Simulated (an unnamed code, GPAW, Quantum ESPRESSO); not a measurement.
# Bands by layer and vacuum level of monolayer Ta2CS2, part 6 of 8

How far below the vacuum do the levels of monolayer Ta2CS2 lie, and where along the normal do they sit? Spin–orbit coupling is left out of the bands unless a step names it.

unnamed code, Quantum ESPRESSO 7.5 and GPAW 26.7.0; DFT, LDA, plane-wave PAW, default files, scalar-relativistic (the session's first sound run).

So far, work function, upper face (eV): 5.54 in steps 3, 4 and 6.

**8. Quantum ESPRESSO: bands**

Level of this step: DFT, LDA, plane waves, ultrasoft GBRV pseudopotentials, scalar-relativistic (Quantum ESPRESSO).

The bands are solved at chosen points on the fixed potential, and their plane-wave coefficients give each state's share by layer.

Input file bands.in:

```
&control
  calculation = 'bands'
  prefix = 'pes'
  outdir = './tmp'
  pseudo_dir = './pp'
  verbosity = 'high'
/
&system
  ibrav = 0
  nat = 5
  ntyp = 3
  ecutwfc = 40.0
  ecutrho = 200.0
  occupations = 'smearing'
  nbnd = 29
  smearing = 'fd'
  degauss = 0.00367
/
&electrons
  conv_thr = 3e-08
  mixing_beta = 0.3
  electron_maxstep = 120
  mixing_mode = 'local-TF'
  diago_full_acc = .true.
/
ATOMIC_SPECIES
S 32.0600 s_lda_v1.4.uspp.F.UPF
Ta 180.9479 ta_lda_v1.uspp.F.UPF
C 12.0110 c_lda_v1.2.uspp.F.UPF
CELL_PARAMETERS angstrom
 3.196971405 -0.000000000 -0.000000000
 -1.598485703 2.768658452 -0.000000000
 -0.000000000 -0.000000000 20.574468979
ATOMIC_POSITIONS crystal
S 0.666666667 0.333333333 0.635632637
Ta 0.333333333 0.666666667 0.556960625
C 0.000000000 -0.000000000 0.500000000
Ta 0.666666667 0.333333333 0.443039375
S 0.333333333 0.666666667 0.364367363
K_POINTS crystal
48
 0.33333333 0.33333333 0.00000000 1
 0.31666667 0.31666667 0.00000000 1
 0.30000000 0.30000000 0.00000000 1
 0.28333333 0.28333333 0.00000000 1
 0.26666667 0.26666667 0.00000000 1
 0.25000000 0.25000000 0.00000000 1
 ! [... 40 more points ...]
 0.36666667 0.26666667 0.00000000 1
 0.35000000 0.30000000 0.00000000 1
```

Command:

```bash
$ OMP_NUM_THREADS=1 mpirun -n 4 pw.x -nk 4 -in bands.in > bands.out
```

Output:

```text
[banner, memory and clock lines left out]
Program PWSCF v.7.5 starts

          URL

     Atomic positions and unit cell read from directory:
     ./tmp/pes.save/

     Message from routine setup:
     using ibrav=0 with symmetry is DISCOURAGED, use correct ibrav instead

     G-vector sticks info

     bravais-lattice index     =            0
     lattice parameter (alat)  =       6.0414  a.u.
     unit-cell volume          =    1228.9476 (a.u.)^3
     number of atoms/cell      =            5
     number of atomic types    =            3
     number of electrons       =        42.00
     number of Kohn-Sham states=           29
     kinetic-energy cutoff     =      40.0000  Ry
     charge density cutoff     =     200.0000  Ry
     Exchange-correlation= SLA  PZ   NOGX NOGC
                           (   1   1   0   0   0   0   0)

     celldm(1)=   6.041400  celldm(2)=   0.000000  celldm(3)=   0.000000
     celldm(4)=   0.000000  celldm(5)=   0.000000  celldm(6)=   0.000000

     crystal axes: (cart. coord. in units of alat)
               a(1) = (   1.000000  -0.000000  -0.000000 )
               a(2) = (  -0.500000   0.866025  -0.000000 )
               a(3) = (  -0.000000  -0.000000   6.435612 )

     reciprocal axes: (cart. coord. in units 2 pi/alat)
               b(1) = (  1.000000  0.577350  0.000000 )
               b(2) = (  0.000000  1.154701  0.000000 )
               b(3) = (  0.000000  0.000000  0.155385 )

     PseudoPot. # 1 for S  read from file:
     ./pp/s_lda_v1.4.uspp.F.UPF
     Pseudo is Ultrasoft + core correction, Zval =  6.0
     Generated by new atomic code, or converted to UPF format
     Using radial grid of  907 points,  6 beta functions with:
                l(1) =   0
                l(2) =   0
                l(3) =   1
                l(4) =   1
                l(5) =   2
                l(6) =   2
     Q(r) pseudized with  8 coefficients,  rinner =    1.300   1.300   1.300
                                                       1.300   1.300

     PseudoPot. # 2 for Ta read from file:
     ./pp/ta_lda_v1.uspp.F.UPF
     Pseudo is Ultrasoft + core correction, Zval = 13.0
     Generated by new atomic code, or converted to UPF format
     Using radial grid of  921 points,  7 beta functions with:
                l(1) =   0
                l(2) =   0
                l(3) =   1
                l(4) =   1
                l(5) =   2
                l(6) =   2
                l(7) =   3
     Q(r) pseudized with  6 coefficients,  rinner =    1.300   1.300   1.300
                                                       1.300   1.300   1.300
                                                       1.300

     PseudoPot. # 3 for C  read from file:
     ./pp/c_lda_v1.2.uspp.F.UPF
     Pseudo is Ultrasoft + core correction, Zval =  4.0
     Generated by new atomic code, or converted to UPF format
     Using radial grid of  721 points,  4 beta functions with:
                l(1) =   0
                l(2) =   0
                l(3) =   1
                l(4) =   1
     Q(r) pseudized with  8 coefficients,  rinner =    1.100   1.100   1.100

     atomic species   valence    mass     pseudopotential
     S                 6.00    32.06000     S ( 1.00)
     Ta               13.00   180.94790     Ta( 1.00)
     C                 4.00    12.01100     C ( 1.00)

     12 Sym. Ops., with inversion, found

                                    s                        frac. trans.

      isym =  1     identity

 cryst.   s( 1) = (     1          0          0      )
                  (     0          1          0      )
                  (     0          0          1      )

 cart.    s( 1) = (  1.0000000  0.0000000  0.0000000 )
                  (  0.0000000  1.0000000  0.0000000 )
                  (  0.0000000  0.0000000  1.0000000 )

      isym =  2     180 deg rotation - cart. axis [1,0,0]

 cryst.   s( 2) = (     1          0          0      )
                  (    -1         -1          0      )
                  (     0          0         -1      )

 cart.    s( 2) = (  1.0000000  0.0000000  0.0000000 )
                  (  0.0000000 -1.0000000  0.0000000 )
                  (  0.0000000  0.0000000 -1.0000000 )

      isym =  3     120 deg rotation - cryst. axis [0,0,1]

 cryst.   s( 3) = (     0          1          0      )
                  (    -1         -1          0      )
                  (     0          0          1      )

 cart.    s( 3) = ( -0.5000000 -0.8660254  0.0000000 )
                  (  0.8660254 -0.5000000  0.0000000 )
                  (  0.0000000  0.0000000  1.0000000 )

      isym =  4     120 deg rotation - cryst. axis [0,0,-1]

 cryst.   s( 4) = (    -1         -1          0      )
                  (     1          0          0      )
                  (     0          0          1      )

 cart.    s( 4) = ( -0.5000000  0.8660254  0.0000000 )
                  ( -0.8660254 -0.5000000  0.0000000 )
                  (  0.0000000  0.0000000  1.0000000 )

      isym =  5     180 deg rotation - cryst. axis [0,1,0]

 cryst.   s( 5) = (    -1         -1          0      )
[...]
cart.    s( 5) = ( -0.5000000 -0.8660254  0.0000000 )
[...]
isym =  6     180 deg rotation - cryst. axis [1,1,0]

 cryst.   s( 6) = (     0          1          0      )
[...]
cart.    s( 6) = ( -0.5000000  0.8660254  0.0000000 )
[...]
isym =  7     inversion

 cryst.   s( 7) = (    -1          0          0      )
[...]
cart.    s( 7) = ( -1.0000000 -0.0000000  0.0000000 )
[...]
isym =  8     inv. 180 deg rotation - cart. axis [1,0,0]

 cryst.   s( 8) = (    -1          0          0      )
[...]
cart.    s( 8) = ( -1.0000000 -0.0000000  0.0000000 )
[...]
isym =  9     inv. 120 deg rotation - cryst. axis [0,0,1]

 cryst.   s( 9) = (     0         -1          0      )
[...]
cart.    s( 9) = (  0.5000000  0.8660254  0.0000000 )
[...]
isym = 10     inv. 120 deg rotation - cryst. axis [0,0,-1]

 cryst.   s(10) = (     1          1          0      )
[...]
cart.    s(10) = (  0.5000000 -0.8660254  0.0000000 )
[...]
isym = 11     inv. 180 deg rotation - cryst. axis [0,1,0]

 cryst.   s(11) = (     1          1          0      )
                  (     0         -1          0      )
                  (     0          0          1      )

 cart.    s(11) = (  0.5000000  0.8660254  0.0000000 )
                  (  0.8660254 -0.5000000  0.0000000 )
                  (  0.0000000  0.0000000  1.0000000 )

[...]
k(   12) = (   0.1500000   0.2598076   0.0000000), wk =   0.0416667
        k(   13) = (   0.1333333   0.2309401   0.0000000), wk =   0.0416667
        k(   14) = (   0.1166667   0.2020726   0.0000000), wk =   0.0416667
        k(   15) = (   0.1000000   0.1732051   0.0000000), wk =   0.0416667
        k(   16) = (   0.0833333   0.1443376   0.0000000), wk =   0.0416667
[...]
cryst. coord.
[...]
k(   41) = (   0.4666667   0.0666667   0.0000000), wk =   0.0416667
        k(   42) = (   0.4500000   0.1000000   0.0000000), wk =   0.0416667
        k(   43) = (   0.4333333   0.1333333   0.0000000), wk =   0.0416667
        k(   44) = (   0.4166667   0.1666667   0.0000000), wk =   0.0416667
        k(   45) = (   0.4000000   0.2000000   0.0000000), wk =   0.0416667
        k(   46) = (   0.3833333   0.2333333   0.0000000), wk =   0.0416667
        k(   47) = (   0.3666667   0.2666667   0.0000000), wk =   0.0416667
        k(   48) = (   0.3500000   0.3000000   0.0000000), wk =   0.0416667

     Dense  grid:    58813 G-vectors     FFT dimensions: (  27,  27, 180)

     Smooth grid:    41809 G-vectors     FFT dimensions: (  25,  25, 160)

     The potential is recalculated from file :
     ./tmp/pes.save/charge-density

     negative rho (up, down):  1.897E-01 0.000E+00
     Starting wfcs are   38 randomized atomic wfcs

     Band Structure Calculation
     Davidson diagonalization with overlap

     Computing kpt #:     1  of    12 on this pool

     Computing kpt #:     2  of    12 on this pool

     Computing kpt #:     3  of    12 on this pool

     Computing kpt #:     4  of    12 on this pool

     Computing kpt #:     5  of    12 on this pool

     Computing kpt #:     6  of    12 on this pool

     Computing kpt #:     7  of    12 on this pool

     Computing kpt #:     8  of    12 on this pool

     Computing kpt #:     9  of    12 on this pool

     Computing kpt #:    10  of    12 on this pool

     Computing kpt #:    11  of    12 on this pool

     Computing kpt #:    12  of    12 on this pool

     ethr =  7.14E-11,  avg # of iterations = 62.4

     End of band structure calculation

          k = 0.3333 0.5774 0.0000 (  5298 PWs)   bands (ev):

   -65.9944 -65.9944 -32.8594 -32.8382 -32.8382 -32.6325 -32.4368 -32.4368
   -10.0208 -10.0208  -9.0867  -3.8957  -3.8957  -3.0274  -2.9664  -1.7911
    -1.5094  -1.5094  -1.1492  -1.1492   3.2848   3.3362   3.3362   5.5725
     5.5997   5.5997   7.7304   8.4066   8.5755

          k = 0.3167 0.5485 0.0000 (  5298 PWs)   bands (ev):

   -65.9960 -65.9930 -32.8741 -32.8412 -32.8202 -32.6280 -32.4484 -32.4255
   -10.0354 -10.0285  -9.0861  -4.0674  -3.7494  -3.0068  -2.9332  -1.7936
    -1.5834  -1.4647  -1.1676  -1.0797   3.1100   3.1146   3.7702   5.4609
     5.5141   5.8002   7.7347   8.2043   8.6096

          k = 0.3000 0.5196 0.0000 (  5300 PWs)   bands (ev):

   -65.9979 -65.9918 -32.8907 -32.8467 -32.7947 -32.6158 -32.4611 -32.4142
   -10.0683 -10.0598  -9.0933  -4.2085  -3.6563  -2.9625  -2.8474  -1.7976
    -1.6397  -1.4572  -1.1701  -0.9608   2.9222   2.9463   4.2295   5.3005
     5.4710   6.0123   7.7215   7.9527   8.6263

          k = 0.2833 0.4907 0.0000 (  5304 PWs)   bands (ev):

   -66.0001 -65.9908 -32.9023 -32.8516 -32.7692 -32.5982 -32.4740 -32.4031
   -10.1201 -10.1097  -9.1204  -4.2943  -3.5937  -2.9114  -2.7517  -1.8111
    -1.6486  -1.4610  -1.1615  -0.8182   2.7497   2.8113   4.6738   5.1287
     5.4585   6.2047   7.6551   7.7253   8.6065

          k = 0.2667 0.4619 0.0000 (  5288 PWs)   bands (ev):

   -66.0027 -65.9900 -32.9079 -32.8535 -32.7446 -32.5771 -32.4863 -32.3925
   -10.1905 -10.1760  -9.1725  -4.3147  -3.5371  -2.8620  -2.6812  -1.8754
    -1.5823  -1.4563  -1.1159  -0.6688   2.5845   2.7045   4.9582   5.0643
     5.4828   6.3397   7.5172   7.5344   8.5315

          k = 0.2500 0.4330 0.0000 (  5284 PWs)   bands (ev):

   -66.0056 -65.9896 -32.9077 -32.8508 -32.7220 -32.5543 -32.4973 -32.3828
[...]
5.5394   6.3765   7.3049   7.3929   8.4510

          k = 0.2333 0.4041 0.0000 (  5274 PWs)   bands (ev):

[...]
5.6078   6.3079   7.0290   7.3063   8.4185

          k = 0.2167 0.3753 0.0000 (  5270 PWs)   bands (ev):

[...]
5.6481   6.1799   6.7128   7.2659   8.4202

          k = 0.2000 0.3464 0.0000 (  5256 PWs)   bands (ev):

[...]
5.6128   6.0543   6.3807   7.2659   8.4154

          k = 0.1833 0.3175 0.0000 (  5234 PWs)   bands (ev):

[...]
5.4985   5.9468   6.0521   7.2929   8.3930

          k = 0.1667 0.2887 0.0000 (  5236 PWs)   bands (ev):

[...]
5.3547   5.7445   5.8263   7.3039   8.3620

          k = 0.1500 0.2598 0.0000 (  5246 PWs)   bands (ev):

[...]
5.2193   5.4847   5.6789   7.2303   8.3237

          k = 0.1333 0.2309 0.0000 (  5248 PWs)   bands (ev):

[...]
5.1056   5.3353   5.5104   7.0294   8.2223

          k = 0.1167 0.2021 0.0000 (  5240 PWs)   bands (ev):

[...]
5.0069   5.3398   5.3472   6.7205   8.0027

          k = 0.1000 0.1732 0.0000 (  5238 PWs)   bands (ev):

[...]
4.8928   5.2063   5.4381   6.3501   7.7700

          k = 0.0833 0.1443 0.0000 (  5214 PWs)   bands (ev):

[...]
4.7374   5.1410   5.5339   5.9698   7.5511

[...]
k = 0.4667 0.3464 0.0000 (  5256 PWs)   bands (ev):

[...]
5.9910   6.2561   6.7903   7.4819   8.2144

          k = 0.4500 0.3753 0.0000 (  5254 PWs)   bands (ev):

[...]
6.1044   6.2381   6.5893   7.6009   8.3694

          k = 0.4333 0.4041 0.0000 (  5264 PWs)   bands (ev):

[...]
6.1727   6.2254   6.4522   7.7641   8.2849

          k = 0.4167 0.4330 0.0000 (  5272 PWs)   bands (ev):

[...]
6.0794   6.1374   6.6400   7.9479   8.1539

          k = 0.4000 0.4619 0.0000 (  5284 PWs)   bands (ev):

[...]
5.9813   5.9922   6.9967   8.0143   8.1323

          k = 0.3833 0.4907 0.0000 (  5298 PWs)   bands (ev):

[...]
-10.1621 -10.0640  -9.0325  -4.5440  -3.5926  -2.7546  -2.7196  -1.9041
    -1.7925  -1.3454  -1.0664  -0.7682   2.1587   3.9523   4.1545   5.0946
     5.8641   5.8907   7.4078   7.8918   8.2941

          k = 0.3667 0.5196 0.0000 (  5310 PWs)   bands (ev):

   -65.9974 -65.9920 -32.9001 -32.8467 -32.7904 -32.6152 -32.4570 -32.4178
   -10.0907 -10.0381  -9.0643  -4.3152  -3.6339  -2.8841  -2.8582  -1.8326
    -1.6987  -1.4173  -1.1315  -0.9382   2.5078   3.7309   3.8646   5.2384
     5.7548   5.8053   7.7983   7.8194   8.4245

          k = 0.3500 0.5485 0.0000 (  5314 PWs)   bands (ev):

   -65.9959 -65.9930 -32.8765 -32.8400 -32.8198 -32.6279 -32.4476 -32.4265
   -10.0416 -10.0227  -9.0822  -4.0920  -3.7359  -2.9952  -2.9359  -1.7982
    -1.5962  -1.4568  -1.1610  -1.0760   2.8958   3.5113   3.5881   5.4031
     5.6610   5.7126   7.7448   8.1830   8.5173

     XML data file, pseudopotentials, collected wavefunctions

```

A(k,E), total over k along the path and E. Zero: Fermi level.

Ten even steps from '0' (0.0 eV⁻¹) to '9' (5.1 eV⁻¹), each cell a mean:
```
366434578531013244320133330132
003322445433234531002521247200
020001221356765333356100233500
110000012000000001552222100152
810000000310000245200000000017
056310000153026520000000000011
000454323215950000000000000110
000003353334643100000000001100
000000000025253330000000031000
000000002450004557533333200000
000000264677877664652111000000
000136524303330223468999952000
013433442020002123100000145410
865664213630002531220000003678
999410133113331033113321112489
001334530000000014544467776310
135676333335663332466655556631
642133000232013300233200000036
333212643100000033100123333333
332332022000000013320000000023
000000001300000220012000000310
000000000033333100000320022000
```
Columns: k along the path (Å⁻¹) from 0 to 3.10; rows upwards: E (eV) from -7.7 to 3.07.

Peaks of A(k,E) at the labelled points: for each region the eleven nearest the zero at most, each over 6 % of that point's highest, and the highest may be left out; weight and spread sum the levels within three half widths or 0.3 eV, so near peaks share levels. Peaks of the spectral function, the first 40 of 75 rows:

```
point  weight on  E (eV)  A (1/eV)  weight near the peak  rms spread of levels (eV)
    K      total   -6.28     12.73                     2                          0
    K      total    -5.4     9.363                     2                      0.031
    K      total   -4.18     6.856                     3                      0.133
    K      total    -3.9     13.14                     3                      0.133
    K      total   -3.54     12.98                     2                          0
    K      total    0.94     16.06                     3                      0.024
    K        top   -6.28     2.359                 0.369                          0
    K        top    -5.4      4.15                 0.885                      0.031
    K        top   -4.18     1.519                 1.003                      0.114
    K        top    -3.9     5.203                 1.003                      0.114
    K        top   -3.54     5.722                 0.885                          0
    K        top    0.94     4.414                 0.852                      0.025
    K     middle   -6.28     8.012                 1.263                          0
    K     middle   -5.36     1.157                 0.231                       0.03
    K     middle   -4.18     3.818                 0.993                      0.139
    K     middle    -3.9     2.739                 0.993                      0.139
    K     middle   -3.54     1.538                  0.23                          0
    K     middle    0.94      7.23                 1.297                      0.022
    Γ      total   -7.58     6.372                     1                          0
    Γ      total   -5.12     12.31                     2                          0
    Γ      total   -4.12     6.386                     1                          0
    Γ      total   -2.32     7.762                     3                      0.069
    Γ      total   -2.18     13.43                     3                      0.069
    Γ      total   -0.74      12.9                     2                          0
    Γ      total   -0.26     7.483                     3                      0.083
    Γ      total   -0.08     13.11                     3                      0.083
    Γ      total    1.88     12.93                     3                      0.128
    Γ      total    2.16     6.742                     3                      0.128
    Γ        top   -7.58     1.696                 0.266                          0
    Γ        top   -5.12     1.986                 0.321                          0
    Γ        top   -4.12     2.768                 0.435                          0
    Γ        top   -2.32     3.052                   1.2                      0.069
    Γ        top   -2.18     5.416                   1.2                      0.069
    Γ        top   -0.74     3.208                 0.494                          0
    Γ        top   -0.26     2.372                 1.142                      0.078
    Γ        top   -0.08     5.433                 1.142                      0.078
    Γ        top    1.88     4.026                 0.876                      0.123
    Γ        top    2.16     1.725                 0.876                      0.123
    Γ     middle   -7.58     2.981                 0.468                          0
    Γ     middle   -5.12     8.343                 1.357                          0
```

Levels are drawn here with a half width of 0.05 eV, so heights of A(k,E) don't compare between steps with other widths.

(Part 6 of 8 ends here.)

[Logs are printed without paths, hosts, clocks, repeated set-up lines and the standing remarks that a program may print on its own settings, such as how far it seeks lower states.]

[Hosts, paths, dates, database ids (printed as entryN), source tags and the programs' standing remarks are cut or masked in the printed files.]

[Maps of the electrostatic potential energy from the unnamed code leave out the sawtooth potential of an applied field or a dipole correction, so their vacuum need not be flat; work functions include it.]
